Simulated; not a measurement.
# Bands by layer and vacuum level of bilayer TiSeS, part 3 of 3

Wanted: the bands by layer, the work function or ionisation potential, and valence spectra of bilayer TiSeS.

DFT, LDA, plane-wave PAW, default files, scalar-relativistic.

So far, work function, upper face (eV): step 3 (relaxation) 5.74.

## Step 4: Layer-resolved bands, DOS and potential (continued)

Peaks of A(k,E) at the labelled points: for each region the eleven nearest the zero at most, each over 6 % of that point's highest, and the highest may be left out; weight and spread sum the levels within three half widths or 0.3 eV, so near peaks share levels. Peaks of the spectral function, the first 40 of 101 rows:

| point | weight on | E (eV) | A (1/eV) | weight near the peak | rms spread of levels (eV) |
| --- | --- | --- | --- | --- | --- |
| K | total | -4.58 | 6.092 | 4 | 0.143 |
| K | total | -4.02 | 5.027 | 3 | 0.168 |
| K | total | -3 | 3.106 | 2 | 0.156 |
| K | total | -2.68 | 3.865 | 4 | 0.249 |
| K | total | -2.42 | 5.818 | 5 | 0.217 |
| K | total | -2.14 | 5.4 | 4 | 0.145 |
| K | total | 0.9 | 4.877 | 3 | 0.17 |
| K | total | 1.4 | 6.063 | 4 | 0.161 |
| K | total | 2.82 | 2.805 | 2 | 0.132 |
| K | top | -4.58 | 1.12 | 0.592 | 0.107 |
| K | top | -4 | 2.257 | 1.042 | 0.063 |
| K | top | -3.02 | 1.226 | 0.661 | 0.147 |
| K | top | -2.4 | 2.103 | 1.703 | 0.196 |
| K | top | -2.16 | 2.018 | 1.482 | 0.141 |
| K | top | 0.92 | 2.148 | 1.057 | 0.131 |
| K | top | 1.4 | 3.165 | 1.793 | 0.13 |
| K | top | 2.8 | 1.438 | 0.834 | 0.121 |
| K | middle | -4.6 | 3.274 | 1.967 | 0.105 |
| K | middle | -4.02 | 1.206 | 0.512 | 0.127 |
| K | middle | -3 | 0.836 | 0.495 | 0.155 |
| K | middle | -2.42 | 2.122 | 1.633 | 0.198 |
| K | middle | -2.16 | 1.7 | 1.393 | 0.144 |
| K | middle | 0.9 | 0.512 | 0.303 | 0.164 |
| K | middle | 1.4 | 0.637 | 0.415 | 0.161 |
| K | middle | 2.82 | 0.347 | 0.262 | 0.132 |
| K | bottom | -4.38 | 2.434 | 1.993 | 0.23 |
| K | bottom | -4.04 | 1.607 | 1.444 | 0.167 |
| K | bottom | -2.98 | 1.045 | 0.844 | 0.149 |
| K | bottom | -2.7 | 1.61 | 1.311 | 0.227 |
| K | bottom | -2.42 | 1.591 | 1.661 | 0.248 |
| K | bottom | -2.14 | 1.702 | 1.123 | 0.147 |
| K | bottom | 0.86 | 2.343 | 1.639 | 0.19 |
| K | bottom | 1.28 | 2.432 | 2.736 | 0.312 |
| K | bottom | 1.66 | 1.701 | 1.79 | 0.186 |
| Γ | total | -5.36 | 2.208 | 1 | 0 |
| Γ | total | -4.18 | 2.324 | 1 | 0 |
| Γ | total | -3 | 8.356 | 4 | 0.027 |
| Γ | total | -1.96 | 2.417 | 1 | 0 |
| Γ | total | -0.4 | 3.118 | 1 | 0 |
| Γ | total | 0.3 | 13.44 | 8 | 0.112 |

The DOS has structure finer than the step of the table below, so its rows give means over 0.5 eV, whole bins alone (the curve runs from -16.0 to 2.52 eV). Peaks (eV: height): total -12.28: 11.4, -2.98: 11.4, 0.53: 6.68, 1.32: 13.3; S 3p -4.88: 2.37, -3.98: 2.44, -2.98: 5.39, 1.32: 0.821; Se 4p -4.88: 1.59, -3.98: 1.95, -2.67: 2.37, -1.48: 3.04; Ti 3d -2.98: 3.60, 0.53: 5.33, 1.32: 10.9; Se 4s -12.18: 5.22.

* holds the states left over by the projection beside any projected weight of its own. The DOS by E, zero at the Fermi level; means over each step; 7 of 8 lines; values in states/eV/cell:

| E (eV) | total | S 3p | Se 4p | Ti 3d | Se 4s | S 3s | Ti 4s |
| --- | --- | --- | --- | --- | --- | --- | --- |
| -15.0 | 0 | 0 | 0 | 0 | 0 | 0 | 0 |
| -14.5 | 0.0183 | 1.0e-4 | 8.4e-5 | 1.2e-5 | 0.00647 | 0.00470 | 0.00684 |
| -14.0 | 0.544 | 0.00425 | 0.00497 | 0.00141 | 0.199 | 0.146 | 0.186 |
| -13.5 | 1.38 | 0.0171 | 0.0226 | 0.0108 | 0.538 | 0.401 | 0.388 |
| -13.0 | 2.45 | 0.0317 | 0.0453 | 0.0635 | 1.02 | 0.912 | 0.362 |
| -12.5 | 6.96 | 0.0558 | 0.0746 | 0.442 | 2.86 | 3.21 | 0.269 |
| -12.0 | 4.64 | 0.0241 | 0.0313 | 0.328 | 2.26 | 1.93 | 0.0407 |
| -11.5 | 0.00239 | 8.0e-6 | 1.6e-5 | 1.6e-4 | 0.00173 | 4.5e-4 | 7.0e-6 |
| -11.0 | 0 | 0 | 0 | 0 | 0 | 0 | 0 |
| -10.5 | 0 | 0 | 0 | 0 | 0 | 0 | 0 |
| -10.0 | 0 | 0 | 0 | 0 | 0 | 0 | 0 |
| -9.5 | 0 | 0 | 0 | 0 | 0 | 0 | 0 |
| -9.0 | 0 | 0 | 0 | 0 | 0 | 0 | 0 |
| -8.5 | 0 | 0 | 0 | 0 | 0 | 0 | 0 |
| -8.0 | 0 | 0 | 0 | 0 | 0 | 0 | 0 |
| -7.5 | 0 | 0 | 0 | 0 | 0 | 0 | 0 |
| -7.0 | 0 | 0 | 0 | 0 | 0 | 0 | 0 |
| -6.5 | 0 | 0 | 0 | 0 | 0 | 0 | 0 |
| -6.0 | 0.00644 | 0.00268 | 0.00182 | 0.00101 | 2.8e-5 | 2.9e-5 | 8.3e-4 |
| -5.5 | 1.32 | 0.553 | 0.389 | 0.204 | 0.0104 | 0.0113 | 0.138 |
| -5.0 | 4.20 | 1.89 | 1.26 | 0.672 | 0.0352 | 0.0402 | 0.254 |
| -4.5 | 3.98 | 1.77 | 1.29 | 0.567 | 0.0517 | 0.0419 | 0.197 |
| -4.0 | 4.99 | 2.08 | 1.59 | 0.874 | 0.0870 | 0.0892 | 0.180 |
| -3.5 | 4.29 | 1.89 | 1.17 | 0.927 | 0.0527 | 0.0497 | 0.118 |
| -3.0 | 8.88 | 4.13 | 1.77 | 2.69 | 0.0434 | 0.0413 | 0.0748 |
| -2.5 | 4.99 | 1.52 | 1.96 | 1.27 | 0.0490 | 0.0592 | 0.0456 |
| -2.0 | 4.77 | 1.12 | 2.42 | 0.980 | 0.0599 | 0.0658 | 0.0347 |
| -1.5 | 5.44 | 1.36 | 2.86 | 1.00 | 0.0528 | 0.0423 | 0.0278 |
| -1.0 | 3.19 | 0.841 | 1.62 | 0.631 | 0.0223 | 0.0152 | 0.00995 |
| -0.5 | 1.62 | 0.425 | 0.756 | 0.387 | 0.0107 | 0.00688 | 0.00630 |
| 0.0 | 1.50 | 0.219 | 0.196 | 1.01 | 0.0106 | 0.0111 | 0.0170 |
| 0.5 | 5.60 | 0.519 | 0.417 | 4.42 | 0.0311 | 0.0284 | 0.0557 |
| 1.0 | 4.75 | 0.377 | 0.584 | 3.68 | 0.00612 | 0.00601 | 0.0196 |
| 1.5 | 10.9 | 0.734 | 1.11 | 8.77 | 0.0154 | 0.0160 | 0.111 |
| 2.0 | 1.59 | 0.170 | 0.234 | 1.14 | 0.00449 | 0.00618 | 0.0148 |

This run's widths, added to any smearing of the DOS itself: Gaussian 0.3 eV, Lorentzian 0.05 eV plus 0.03 an eV of depth. The intensity by binding energy, zero at the Fermi level; values in % of the maximum within 13 eV:

| binding energy (eV) | 21.2 eV | 150 eV | 400 eV | 1486.7 eV | 9251.7 eV |
| --- | --- | --- | --- | --- | --- |
| -1.0 | 0.539 | 0.446 | 0.546 | 0.378 | 0.172 |
| -0.5 | 0.876 | 0.716 | 0.850 | 0.576 | 0.246 |
| 0.0 | 6.64 | 6.31 | 5.69 | 3.02 | 1.08 |
| 0.5 | 24.2 | 18.0 | 21.2 | 14.6 | 5.42 |
| 1.0 | 45.0 | 30.4 | 39.7 | 28.8 | 10.8 |
| 1.5 | 74.3 | 48.7 | 65.6 | 49.0 | 18.9 |
| 2.0 | 66.5 | 46.0 | 59.1 | 43.2 | 17.0 |
| 2.5 | 66.2 | 53.1 | 61.4 | 39.2 | 14.4 |
| 3.0 | 97.5 | 98.3 | 98.1 | 47.9 | 14.5 |
| 3.5 | 53.5 | 48.1 | 54.3 | 31.2 | 11.0 |
| 4.0 | 55.1 | 44.3 | 56.4 | 36.4 | 13.9 |
| 4.5 | 43.0 | 34.9 | 45.6 | 29.5 | 11.2 |
| 5.0 | 39.7 | 36.6 | 43.8 | 26.4 | 9.78 |
| 5.5 | 15.0 | 13.7 | 16.6 | 10.2 | 3.95 |
| 6.0 | 2.47 | 2.30 | 2.83 | 1.83 | 0.819 |
| 6.5 | 1.08 | 1.07 | 1.36 | 0.954 | 0.517 |
| 7.0 | 0.669 | 0.730 | 0.967 | 0.735 | 0.467 |
| 7.5 | 0.468 | 0.585 | 0.811 | 0.671 | 0.485 |
| 8.0 | 0.350 | 0.525 | 0.765 | 0.684 | 0.547 |
| 8.5 | 0.274 | 0.519 | 0.795 | 0.761 | 0.655 |
| 9.0 | 0.221 | 0.562 | 0.902 | 0.912 | 0.829 |
| 9.5 | 0.183 | 0.669 | 1.12 | 1.18 | 1.11 |
| 10.0 | 0.154 | 0.884 | 1.52 | 1.65 | 1.60 |
| 10.5 | 0.131 | 1.33 | 2.33 | 2.59 | 2.56 |
| 11.0 | 0.114 | 2.43 | 4.32 | 4.87 | 4.87 |
| 11.5 | - | 6.70 | 11.9 | 13.5 | 13.7 |
| 12.0 | - | 33.1 | 58.9 | 67.1 | 68.0 |
| 12.5 | - | 43.2 | 78.0 | 88.8 | 88.2 |
| 13.0 | - | 20.2 | 38.0 | 43.8 | 43.9 |
| 13.5 | - | 9.95 | 19.3 | 22.7 | 23.1 |
| 14.0 | - | 4.62 | 9.09 | 10.7 | 11.0 |
| 14.5 | - | 1.78 | 3.40 | 3.96 | 4.01 |
| 15.0 | - | 0.920 | 1.71 | 1.96 | 1.97 |
| 15.5 | - | 0.600 | 1.10 | 1.25 | 1.24 |

Maxima picked by a test of local sharpness, so broad peaks and shoulders can be missing; peaks within 0.45 eV of a curve's cut are left out. Valence peaks, by row:

| photon energy (eV) | binding energy (eV) | height (% of the maximum within 13 eV) | main shell | its share (%) |
| --- | --- | --- | --- | --- |
| 21.2 | 4 | 55.46 | Se 4p | 50.52 |
| 21.2 | 2.95 | 100 | Ti 3d | 44.4 |
| 21.2 | 2.05 | 66.8 | Se 4p | 60.98 |
| 21.2 | 1.45 | 74.79 | Se 4p | 64.07 |
| 150 | 12.3 | 48.98 | Se 4s | 41.05 |
| 150 | 4.9 | 38.15 | S 3p | 45.92 |
| 150 | 4 | 44.55 | Ti 3d | 45.81 |
| 150 | 2.95 | 100 | Ti 3d | 60.35 |
| 150 | 2.1 | 46.58 | Ti 3d | 54.59 |
| 150 | 1.45 | 48.98 | Ti 3d | 50.56 |
| 400 | 12.3 | 87.82 | Se 4s | 47.49 |
| 400 | 4.85 | 46.22 | S 3p | 48.13 |
| 400 | 4 | 56.73 | S 3p | 37.75 |
| 400 | 2.95 | 100 | S 3p | 42.36 |
| 400 | 2.05 | 59.51 | Se 4p | 50.91 |
| 400 | 1.45 | 66.03 | Se 4p | 53.99 |
| 1487 | 12.3 | 100 | Se 4s | 55.22 |
| 1487 | 4 | 36.62 | Se 4p | 61.05 |
| 1487 | 2.9 | 49.46 | Se 4p | 53.67 |
| 1487 | 1.45 | 49.33 | Se 4p | 79.91 |
| 9252 | 12.3 | 100 | Se 4s | 70.68 |
| 9252 | 4 | 14.04 | Se 4p | 63.44 |
| 9252 | 2.75 | 15.58 | Se 4p | 73.94 |
| 9252 | 1.5 | 18.94 | Se 4p | 84.31 |

From the Fermi level. Table of planar mean, electrostatic potential by z:

| z (Å) | planar mean, electrostatic potential (eV) |
| --- | --- |
| 0 | 5.71 |
| 1 | 5.68 |
| 2 | 5.67 |
| 3 | 5.67 |
| 4 | 5.67 |
| 5 | 5.67 |
| 6 | 5.59 |
| 7 | 3.59 |
| 8 | -6.62 |
| 9 | -8.46 |
| 10 | -5.21 |
| 11 | -3.28 |
| 12 | 3.56 |
| 13 | -4.76 |
| 14 | -7.62 |
| 15 | -6.88 |
| 16 | -3.82 |
| 17 | 1.66 |
| 18 | 5.56 |
| 19 | 5.73 |
| 20 | 5.74 |
| 21 | 5.74 |
| 22 | 5.74 |
| 23 | 5.74 |

Shapes are the site's partial DOS without matrix elements, which overweights lines from ligand s bands. Table of intensity by emission energy less the core level's binding energy, zero at the Fermi level; read off at these points; 7 of 11 lines; values in % of the unpolarised maximum:

| emission energy less the core level's binding energy (eV) | Se K-beta valence | Se K-beta valence, E along x | Se K-beta valence, E along y | Se K-beta valence, E along z | Se L3-N1 | Ti L-alpha | S K-beta |
| --- | --- | --- | --- | --- | --- | --- | --- |
| -15.0 | 2.09 | 2.04 | 2.04 | 2.20 | 11.3 | 0.401 | 0.391 |
| -14.0 | 2.82 | 2.74 | 2.74 | 3.00 | 30.9 | 1.04 | 0.699 |
| -13.0 | 3.73 | 3.57 | 3.57 | 4.05 | 76.7 | 6.00 | 1.40 |
| -12.0 | 4.16 | 3.97 | 3.97 | 4.54 | 86.0 | 11.4 | 1.35 |
| -11.0 | 4.42 | 4.31 | 4.31 | 4.65 | 26.2 | 1.44 | 0.883 |
| -10.0 | 5.31 | 5.26 | 5.26 | 5.42 | 9.85 | 0.662 | 1.03 |
| -9.0 | 7.09 | 7.07 | 7.07 | 7.12 | 5.11 | 0.586 | 1.43 |
| -8.0 | 10.4 | 10.4 | 10.4 | 10.3 | 3.20 | 0.733 | 2.23 |
| -7.0 | 16.9 | 17.0 | 17.0 | 16.7 | 2.35 | 1.22 | 4.22 |
| -6.0 | 31.3 | 31.6 | 31.6 | 30.7 | 2.26 | 4.02 | 13.2 |
| -5.0 | 55.5 | 56.8 | 56.8 | 52.9 | 3.53 | 27.3 | 53.9 |
| -4.0 | 76.4 | 79.0 | 79.0 | 71.2 | 4.91 | 41.2 | 73.1 |
| -3.0 | 92.3 | 92.2 | 92.2 | 92.4 | 4.30 | 98.2 | 99.6 |
| -2.3 | 99.5 | 96.5 | 96.5 | 106 | 4.18 | 57.9 | 62.7 |
| -2.0 | 99.8 | 95.7 | 95.7 | 108 | 4.08 | 50.5 | 52.8 |
| -1.9 | 99.3 | 94.9 | 94.9 | 108 | 4.01 | 49.5 | 51.0 |
| -1.0 | 80.0 | 74.4 | 74.4 | 91.1 | 2.58 | 33.3 | 34.5 |
| 0.0 | 44.5 | 40.6 | 40.6 | 52.1 | 1.14 | 10.4 | 10.3 |
| 1.0 | 22.6 | 20.8 | 20.8 | 26.0 | 0.624 | 1.30 | 3.16 |

Sums over each group's atoms; left-over states aren't shared out by site. Site centres, by row:

| group | element | shell | occupied states | centre of occupied part (eV) | centre up to the window's top (eV) |
| --- | --- | --- | --- | --- | --- |
| layer 1 | Se | 4s | 1.84 | -11.86 | -11.76 |
| layer 1 | Se | 4p | 4.346 | -2.635 | -2.139 |
| layer 2 | Ti | 4s | 0.5854 | -8.961 | -8.108 |
| layer 2 | Ti | 3d | 2.803 | -3.508 | -0.5791 |
| layer 3 | S | 3s | 1.767 | -11.95 | -11.78 |
| layer 3 | S | 3p | 4.448 | -3.416 | -2.985 |
| other layers | Se | 4s | 1.838 | -12 | -11.86 |
| other layers | Se | 4p | 4.34 | -2.93 | -2.437 |
| other layers | Ti | 4s | 0.585 | -8.979 | -8.121 |
| other layers | Ti | 3d | 2.806 | -3.58 | -0.6236 |
| other layers | S | 3s | 1.766 | -11.86 | -11.78 |
| other layers | S | 3p | 4.451 | -3.175 | -2.727 |

Window up to 2.5 eV. Shell moments, by row:

| element | shell | occupied states an atom | centre of occupied part (eV) | rms width of occupied part (eV) | centre up to the window's top (eV) | rms width up to the window's top (eV) |
| --- | --- | --- | --- | --- | --- | --- |
| Se | 4s | 1.839 | -11.93 | 2.393 | -11.81 | 2.683 |
| Se | 4p | 4.343 | -2.782 | 1.685 | -2.287 | 2.061 |
| Ti | 4s | 0.5852 | -8.97 | 4.579 | -8.115 | 5.209 |
| Ti | 4p* | 0.2144 | -3.813 | 3.163 | -2.283 | 3.459 |
| Ti | 3d | 2.804 | -3.544 | 2.786 | -0.6013 | 2.856 |
| S | 3s | 1.766 | -11.91 | 2.378 | -11.78 | 2.696 |
| S | 3p | 4.449 | -3.295 | 1.486 | -2.855 | 1.938 |

Shapes are the site's partial DOS without matrix elements, which overweights lines from ligand s bands. Emission peaks, by row:

| line | energy (eV) | height (%) |
| --- | --- | --- |
| Se K-beta valence | -2.1 | 100 |
| Se K-beta valence, E along x | -2.25 | 96.49 |
| Se K-beta valence, E along y | -2.25 | 96.49 |
| Se K-beta valence, E along z | -1.9 | 108.2 |
| Se L3-N1 | -12.4 | 100 |
| Ti L-alpha | -12.3 | 14.69 |
| Ti L-alpha | -2.9 | 100 |
| S K-beta | -3.05 | 100 |
| S K-beta, E along x | -3.05 | 107.5 |
| S K-beta, E along y | -3.05 | 107.5 |
| S K-beta, E along z | -2.9 | 85.8 |
| S L2,3 | -12.35 | 100 |

Recipe: projected DOS times atomic cross section and asymmetry factor (unpolarised light, 54.7° from the beam), occupied states only, Fermi edge at 77 K, a Lorentzian width of 0.05 eV growing by 0.03 eV per eV of binding energy, and a resolution of 0.3 eV. Each atom is damped by exp[−depth/(λ cos θ)], θ = 30° from the normal, λ from the universal curve. Curves are cut 10 eV under the photon energy, above any shell that the free atom's threshold puts out of reach, or at the lower edge of the window: 11.2 eV at 21.2 eV, 16 eV at 150 eV, 16 eV at 400 eV, 16 eV at 1486.7 eV and 16 eV at 9251.7 eV. A star in tables and legends marks shells that hold the states left over by the projection (0.9 % of the filled ones), a stand-in for orbitals that the files don't project on. Matrix elements of the solid and inelastic losses aren't modelled, nor non-dipole terms, which matter above 3 keV.

How the area divides among the shells (%):

| shell | 21.2 eV | 150 eV | 400 eV | 1486.7 eV | 9251.7 eV |
| --- | --- | --- | --- | --- | --- |
| Se 4s | 0.0 | 9.4 | 14.9 | 25.4 | 51.1 |
| Se 4p | 49.4 | 11.8 | 27.1 | 38.5 | 24.5 |
| Ti 4s | 0.1 | 0.7 | 1.1 | 1.6 | 2.2 |
| Ti 3d | 31.1 | 44.7 | 18.0 | 3.0 | 0.1 |
| S 3s | 0.0 | 9.0 | 14.0 | 19.0 | 19.6 |
| S 3p | 19.4 | 24.3 | 24.7 | 12.4 | 2.4 |

Cross sections used, in Mb an electron:

| shell | 21.2 eV | 150 eV | 400 eV | 1486.7 eV | 9251.7 eV |
| --- | --- | --- | --- | --- | --- |
| Se 4s | - | 0.040 | 0.0099 | 0.0011 | 2.4e-5 |
| Se 4p | 2.0 | 0.021 | 0.0076 | 6.9e-4 | 4.9e-6 |
| Ti 4s | 0.081 | 0.013 | 0.0027 | 2.3e-4 | 3.3e-6 |
| Ti 3d | 2.5 | 0.16 | 0.0092 | 9.2e-5 | 4.2e-8 |
| S 3s | - | 0.067 | 0.013 | 9.8e-4 | 1.0e-5 |
| S 3p | 1.1 | 0.071 | 0.0092 | 2.5e-4 | 5.0e-7 |

Regions along c: top from 13.9 to 20.1 Å, middle from 10.1 to 13.9 Å, bottom from 4.0 to 10.1 Å.

States with weight above 0.08 nearest the zero at K of the zone, within the window kept, -5.5 to 2.8 eV (levels that the program groups as degenerate share a row):

| E (eV) | weight, total | weight, top | weight, middle | weight, bottom |
| --- | --- | --- | --- | --- |
| -2.42 | 1.00 | 0.47 | 0.27 | 0.26 |
| -2.41 | 1.00 | 0.27 | 0.53 | 0.21 |
| -2.15 | 1.00 | 0.55 | 0.26 | 0.19 |
| -2.11 | 1.00 | 0.20 | 0.34 | 0.46 |
| 0.85 | 1.00 | 0.00 | 0.06 | 0.94 |
| 0.91 | 1.00 | 0.85 | 0.15 | 0.00 |
| 1.24 | 1.00 | 0.21 | 0.10 | 0.69 |
| 1.40 | 1.00 | 0.52 | 0.12 | 0.36 |
| 1.42 | 1.00 | 0.72 | 0.09 | 0.19 |
| 1.69 | 1.00 | 0.34 | 0.11 | 0.55 |

States with weight above 0.08 nearest the zero at Γ of the zone, within the window kept, -5.5 to 2.8 eV (levels that the program groups as degenerate share a row):

| E (eV) | weight, total | weight, top | weight, middle | weight, bottom |
| --- | --- | --- | --- | --- |
| -3.03 | 2.00 | 0.59 | 0.57 | 0.84 |
| -2.98 | 2.00 | 0.56 | 0.49 | 0.94 |
| -1.97 | 1.00 | 0.45 | 0.28 | 0.27 |
| -0.43 | 1.00 | 0.39 | 0.32 | 0.28 |
| 0.06 | 2.00 | 0.48 | 0.95 | 0.56 |
| 0.26 | 2.00 | 0.51 | 0.46 | 1.03 |
| 0.33 | 2.00 | 0.44 | 0.42 | 1.14 |
| 0.34 | 2.00 | 1.67 | 0.29 | 0.04 |
| 1.03 | 1.00 | 0.19 | 0.16 | 0.66 |
| 1.41 | 1.00 | 0.42 | 0.37 | 0.20 |

States with weight above 0.08 nearest the zero at M of the zone, within the window kept, -5.5 to 2.8 eV (levels that the program groups as degenerate share a row):

| E (eV) | weight, total | weight, top | weight, middle | weight, bottom |
| --- | --- | --- | --- | --- |
| -2.26 | 1.00 | 0.58 | 0.20 | 0.23 |
| -1.51 | 1.00 | 0.35 | 0.39 | 0.27 |
| -1.42 | 1.00 | 0.39 | 0.35 | 0.26 |
| -1.20 | 1.00 | 0.51 | 0.34 | 0.15 |
| 0.02 | 1.00 | 0.24 | 0.13 | 0.63 |
| 0.13 | 1.00 | 0.42 | 0.32 | 0.26 |
| 1.25 | 1.00 | 0.00 | 0.01 | 0.99 |
| 1.30 | 1.00 | 0.95 | 0.04 | 0.00 |
| 1.57 | 1.00 | 0.06 | 0.04 | 0.90 |
| 1.62 | 1.00 | 0.86 | 0.09 | 0.06 |

The largest force component on a free atom is 0.121 eV/Å. The relaxation held a dispersion term that this run leaves out, so the two needn't agree; the term doesn't enter the levels. At the Fermi level the DOS is 1.00 states/eV a cell, and on the broadened curves Ti 3d holds 69 % of the total there.

## Step 5: Without the dipole correction

Leaving out the dipole correction shows the spurious field between unlike faces.

Contents of input.yaml:

```yaml
crystal:
  lattice:
    - [3.4882679801, 0.0, 0.0]
    - [-1.74413399, 3.0209286859, 0.0]
    - [0.0, 0.0, 24.1022028627]
  atoms:
    - { symbol: Se, position: [0.6666666667, 0.3333333333, 0.669858369] }
    - { symbol: Ti, position: [0.3333333333, 0.6666666667, 0.6052879681] }
    - { symbol: S, position: [0.0, 0.0, 0.5520829292] }
    - { symbol: Se, position: [0.6666666667, 0.3333333333, 0.4479149549] }
    - { symbol: Ti, position: [0.3333333333, 0.6666666667, 0.3834967809] }
    - { symbol: S, position: [0.0, 0.0, 0.3305684518] }
kpoints:
  mp_grid: { grid: [12, 12, 1] }
scf:
  occupations: { method: fermi_dirac, width: 0.05 }
  n_extra_bands: 8
hamiltonian:
  xc: lda
  pseudopotentials: { kind: paw }
output:
  forces: true
  write_potential: true
  volumetric_format: []
  dos:
    projected: true
    de: 0.05
    e_range: [-30, 12]
    method: { smearing: { sigma: 0.15, scheme: gaussian } }
```

Command:

```console
$ dft run input.yaml --threads 4 --pin off --max-ram 12288MiB --backend cpu --events-out ev --progress --plain --runs-dir out
```

Numbers of over 12 decimals in the logs are rounded to 6 here.

The program printed:

```text
[...]
Crystal: 6 atoms, lattice volume = 253.984 Å³
Basis set: ecut = 420 eV, 4947 PW (Γ)
Bands: 42, of which v1, the nominal top of the filled ones, is band 34 counted from 1 (33 counted from 0)
Symmetry: 6 space group operations
[...]
k-points: 19 of 144 (time reversal used)
[...]
SCF iter   1: F=—  HF=-17413.510488 eV  |F-HF|=—  |Δ(HF+E_count)|=         —  Δρ=4.45e-3  dr2=1.46e-1  ethr=1.77e-3  ⟨swp⟩=8.8  Hψ=3509  notcnv=0
[...]
SCF iter   9: F=-17413.497438 eV  HF=-17413.497438 eV  |F-HF|=1.26e-8  |Δ(HF+E_count)|=   7.39e-8  Δρ=1.64e-6  dr2=3.49e-9  ethr=1.47e-10  ⟨swp⟩=9.1  Hψ=4743  notcnv=0
SCF 1 converged in 9 iterations: F = -17413.497438 eV  dr2 = 3.49e-9
[...]
SCF converged after 9 iterations
Free energy (F): -17413.497438 eV
[...]
Internal energy: -17413.489535 eV  (E = F + TS)
E sigma→0 (E₀):  -17413.493486 eV
Entropy (-TS):   -0.007903 eV (-1.317 meV/atom)
Fermi energy:    1.184699 eV
[...]
--- Forces (eV/Å), atoms counted from 1 ---
  atom   1  Se     0.00000000     0.00000000     0.12105756
  atom   2  Ti    -0.00000000     0.00000000     0.09068195
  atom   3  S     -0.00000000     0.00000000     0.03682123
  atom   4  Se     0.00000000    -0.00000000    -0.04899080
  atom   5  Ti     0.00000000     0.00000000    -0.09766436
  atom   6  S     -0.00000000     0.00000000    -0.10197263
  max |Σ_I F_I| component: 6.70e-5 eV/Å
--- Band table (eV; the first three rows and the last of 19) ---
  k-point 0: bands = [... 30 lower, 1.2442, 1.2442, 1.4404, 1.4404, 1.5116, 1.5116, 1.5228, 1.5228, ... 4 higher]
  k-point 1: bands = [... 30 lower, 0.6600, 0.7720, 0.8442, 0.9700, 1.6724, 1.7363, 1.9231, 2.0106, ... 4 higher]
  k-point 2: bands = [... 30 lower, -0.0212, 0.2796, 0.5037, 0.7790, 1.6313, 1.6701, 2.3139, 2.4091, ... 4 higher]
  k-point 18: bands = [... 30 lower, -1.2401, -1.2285, -0.9650, -0.9262, 2.0395, 2.0931, 2.4245, 2.5876, ... 4 higher]
```

Elapsed: 3.1 s, on 4 threads of Intel Xeon 6975P-C (Granite Rapids), shared host; peak memory 0.67 GiB; 11 s of CPU time.

Residual by cycle:

cycle, log10 residual and a bar from the least value:
```
        1       -0.8 #############################
        2       -0.5 ##############################
        3       -1.6 ##########################
        4       -2.5 #######################
        5       -3.9 #################
        6       -4.7 ##############
        7       -5.8 ##########
        8       -7.0 ######
        9       -8.5
```

The run finished; it serves as a test, and its numbers are not taken as the result.

## Step 6: What came out

- work function: 5.74 eV (other face 5.67 eV)

In words: The Fermi level of bilayer TiSeS lies 5.74 eV (other face 5.67 eV) below the vacuum. At 21.2 eV the valence spectrum has its highest listed peaks within 10.8 eV at 1.4 eV (Se 4p), 2.0 eV (Se 4p), 3.0 eV (mixed, Ti 3d leading) and 4.0 eV (Se 4p). At 1486.7 eV the valence spectrum has its highest listed peaks within 13 eV at 1.4 eV (Se 4p), 2.9 eV (Se 4p), 4.0 eV (Se 4p) and 12.3 eV (Se 4s). The shell named is the one with most of the intensity, cross sections included, not always the one with most states there. In the main run, from 1486.7 eV towards hard X-rays the Se 4s share grows by 26 points, as its cross section falls more slowly with photon energy than those of the shells it gains on. The run has no spin polarisation and ends without a clear gap; magnetic or distorted states weren't searched for. The structure comes from a computed Materials Project entry, not from a measurement. The in-plane lattice is the parent's, not this functional's own. Small or evenly spaced maxima in the DOS and spectra can be ripples of the k-mesh.

[Logs are printed without paths, hosts, clocks, repeated set-up lines and the standing remarks that a program may print on its own settings, such as how far it seeks lower states.]

[Hosts, paths, dates, database ids (printed as entryN), source tags and the programs' standing remarks are cut or masked in the printed files.]

[Maps of the electrostatic potential energy from the program leave out the sawtooth potential of an applied field or a dipole correction, so their vacuum need not be flat; work functions include it.]
